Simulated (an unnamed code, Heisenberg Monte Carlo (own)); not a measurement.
## Two sublattices by hand: the ordering temperature of FeNi3 (Awaruite)

FeNi3 (Awaruite) holds two kinds of magnetic site. Work out the mean-field ordering temperature by hand from the computed couplings, and check the program's value.

Main program and level: unnamed code; PBEsol; plane-wave spin-polarised DFT, collinear, default PAW files, exchange couplings from one run's states.

In doubt: couplings from runs with rigid moments are approximate, which bears on exchange couplings and what follows from them.

## Step 1: The starting structure

The structure is cubic, space group Pm-3m (No. 221). The conventional cell has a = 3.545 Å, b = 3.545 Å, c = 3.545 Å, α = 90.00°, β = 90.00°, γ = 90.00°. Fe has 12 Ni at 2.51 Å nearest. Ni has 4 Fe at 2.51 Å and 8 Ni at 2.51 Å nearest. Farther neighbours are not listed.

## Step 2: Given

input.yaml

```yaml
crystal:
  lattice:
    - [3.545, 0.0, 0.0]
    - [0.0, 3.545, 0.0]
    - [0.0, 0.0, 3.545]
  atoms:
    - { symbol: Fe, position: [0.0, 0.0, 0.0], spin: 2.9 }
    - { symbol: Ni, position: [0.0, 0.5, 0.5], spin: 0.7 }
    - { symbol: Ni, position: [0.5, 0.0, 0.5], spin: 0.7 }
    - { symbol: Ni, position: [0.5, 0.5, 0.0], spin: 0.7 }
magnetization:
  spin_polarized: true
kpoints:
  mp_grid: { grid: [10, 10, 10] }
  band_path:
    path:
      - [0.0, 0.0, 0.0]
      - [0.0, 0.5, 0.0]
      - [0.5, 0.5, 0.0]
      - [0.0, 0.0, 0.0]
      - [0.5, 0.5, 0.5]
      - [0.0, 0.5, 0.0]
      - [0.5, 0.5, 0.5]
    npoints: 11
hamiltonian:
  xc: pbesol
scf:
  occupations: { method: fermi_dirac, width: 0.1 }
  lower_state_search: "off"
output:
  write_bands: true
  eigenstates:
    nscf_kmesh: { grid: [10, 10, 10] }
    top_band: c52
    exchange_couplings: { magnetic: [{ species: Fe }, { species: Ni }] }
checkpoint:
  read: ground.run
```

Launch:

```sh
dft run input.yaml --threads 4 --pin off --max-ram 8192MiB --backend cpu --events-out ev --progress --plain --runs-dir out
```

Numbers of over 12 decimals in the logs are rounded to 6 here.

The log of the run:

```text
[...]
k-point 0 ↑: bands = [... 31 lower, 17.3963, 17.3963, 17.3963, 17.4606, 17.4606, 17.4606, 20.1790, 20.1790, ... 6 higher]
  k-point 1 ↑: bands = [... 31 lower, 17.2144, 17.2475, 17.3675, 17.3675, 17.3963, 17.4607, 19.5291, 20.5891, ... 6 higher]
  k-point 2 ↑: bands = [... 31 lower, 17.0666, 17.1775, 17.1775, 17.1995, 17.3964, 17.4610, 18.2038, 21.5287, ... 6 higher]
  k-point 55 ↓: bands = [... 31 lower, 17.5310, 18.1427, 18.1427, 18.1427, 18.9098, 18.9098, 18.9098, 19.2127, ... 6 higher]
[key lines of the parts left out:]
SCF converged after 2 iterations
Magnetization: 4.7917 μB (37.3958 up, 32.6042 down)
Free energy (F): -21864.084665 eV
Fermi energy:    18.070830 eV
```

It took 9.4 min on 4 threads of Arm Neoverse V1, shared host; peak memory 1.7 GiB.

This run about the ferromagnetic state, at constrained moments, gave the couplings below, with E = −Σ J_ij e_i·e_j over ordered pairs of unit vectors. The magnetic atoms fall into two kinds: Fe(A) (Fe1) and Ni(B) (Ni2, Ni3 and Ni4). For one atom of each kind the table lists the shells whose term z × |J| reaches 10 % of the larger total from either end (a cut chosen so that the result stays within 4 % of the full sum); s is +1 for parallel and −1 for opposed moments in this state.

| from | to | distance (Å) | z | s | J (meV) | z s J (meV) |
| --- | --- | --- | --- | --- | --- | --- |
| Fe(A) | Fe(A) | 5.01 | 12 | +1 | -6.46 | -77.5 |
| Fe(A) | Ni(B) | 2.51 | 12 | +1 | 17.3 | 208 |
| Fe(A) | Ni(B) | 4.34 | 24 | +1 | 2.3 | 55.2 |
| Ni(B) | Fe(A) | 2.51 | 4 | +1 | 17.3 | 69.2 |
| Ni(B) | Fe(A) | 4.34 | 8 | +1 | 2.3 | 18.4 |
| Ni(B) | Ni(B) | 2.51 | 8 | +1 | 3.94 | 31.5 |

## Step 3: The molecular fields

Let m_A and m_B be the thermal means along each atom's own direction. Each pair counts twice, so an atom of kind a feels h_a = 2 Σ_b M_ab m_b, with M_ab the sum of z s J from a to the atoms of kind b. For classical unit spins m_a ≈ h_a/(3 k_BT) near the transition, so order sets in where k_BT = (2/3) λ, with λ the largest eigenvalue of M.

| M (meV) | to Fe(A) | to Ni(B) |
| --- | --- | --- |
| from Fe(A) | -77.52 | 262.8 |
| from Ni(B) | 87.6 | 31.52 |

λ = (M_AA + M_BB)/2 + √[((M_AA − M_BB)/2)² + M_AB M_BA] = -23 + √[(-54.52)² + 23021] = 138 meV, so T = 2 × 138.2 / (3 × 0.08617) = 1069 K. The program, with all shells, gives 1068 K.

## Step 4: What came out

```json
{
 "largest eigenvalue of M": "138 meV",
 "mean-field temperature by hand": "1069 K",
 "mean-field temperature of the program": "1068 K"
}
```

The 2 × 2 matrix gives a mean-field temperature of 1069 K, 0.098 % from the program's value. The eigenvector has m_B/m_A = 0.82: just below the transition Fe(A) carries the larger order. With fluctuations the other estimates are 777 K by Tyablikov, 781 K by Monte Carlo (own code), smoothed heat-capacity peak and 857 K by its susceptibility peak.

Caveats: On simple test lattices, Monte Carlo cells of this size put the heat-capacity peak about 5 % under the transition. In sibling runs with other settings (the kind of rotation and the functional; 4 of 4 at rigid moments) the mean-field temperature, where this order stays the lowest by its couplings, runs from 747 to 1449 K. This exercise is set only for crystals whose listed pairs give the program's mean-field value within 4 %, so that agreement is no test of the method. Temperatures are for classical spins of fixed length. Moments collapsed or turned in other starts, so a Heisenberg model is a rough guide here. The cell is a database entry; whether it is the phase that this substance takes at low temperature was not checked, so the results belong to this structure alone. The program's own search for lower states was off in the run that this rests on.

[Logs and program files are shortened in this print: banners, set-up blocks, solver, clock and traceback lines can be left out without a mark of their own.]

[Logs are printed without paths, hosts, clocks, repeated set-up lines and the standing remarks that a program may print on its own settings, such as how far it seeks lower states.]

[Hosts, paths, dates, database ids (printed as entryN), source tags and the programs' standing remarks are cut or masked in the printed files.]

[Where a cell is said to come from a database of computed structures, the database is the Materials Project.]
